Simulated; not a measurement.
Records of electronic-structure calculations.

### LiH (Fm-3m): phonons and vibrational spectra

The structure is cubic, space group Fm-3m (No. 225). The conventional cell has a = 4.007 Å, b = 4.007 Å, c = 4.007 Å, α = 90.00°, β = 90.00°, γ = 90.00°. Nearest to Li lie 6 H at 2.00 Å. Nearest to H lie 6 Li at 2.00 Å. Farther neighbours are not listed.

```xyz
2
Lattice="0.0000 2.0034 2.0034 2.0034 0.0000 2.0034 2.0034 2.0034 0.0000" Properties=species:S:1:pos:R:3 pbc="T T T"
Li    0.0000    0.0000    0.0000
H     2.0034    2.0034    2.0034
```

```yaml
method: DFT PBE, scalar-relativistic, plane waves, PAW
program: unnamed code
settings_of_one_run: cutoff 420 eV, 10×10×10 k-mesh, fixed occupations
cost: 3 runs, 12 s in all on 4 threads of Arm Neoverse N1, shared host (the runs of this entry)
notes: The database entry behind the starting cell differs from later determinations by our own check (the deuteride, about 0.2 % short). With the macroscopic field of the longitudinal modes the top of the zone-centre spectrum lies at 1080 cm⁻¹, against 585 cm⁻¹ without it. These are harmonic frequencies at zero temperature: anharmonic shifts, linewidths and thermal expansion are left out.
space_group_after_relaxation_within_0p01_a: Fm-3m
volume_per_atom: 8.04 Å³
gap_on_the_k_mesh: 2.98 eV
highest_optical_mode_at_the_zone_centre_no_lo_to_term: 585 cm⁻¹
top_of_the_zone_centre_spectrum_with_the_field: 1080 cm⁻¹
lowest_optical_zone_centre_mode: 585 cm⁻¹
mean_high_frequency_dielectric_constant: 4.38
mean_static_dielectric_constant: 14.9
largest_born_charge_third_of_the_trace: 1.02 e
imaginary_modes_at_gamma_the_only_wavevector_solved: none
```

The structure is stable against zone-centre distortions, since no mode there is imaginary; other wavevectors were not solved, so zone-boundary instabilities are untested. Without the field, the optical modes at Γ form one degenerate level at 585 cm⁻¹.

[Logs are printed without paths, hosts, clocks, repeated set-up lines and the standing remarks that a program may print on its own settings, such as how far it seeks lower states.]

[Hosts, paths, dates, database ids (printed as entryN), source tags and the programs' standing remarks are cut or masked in the printed files.]
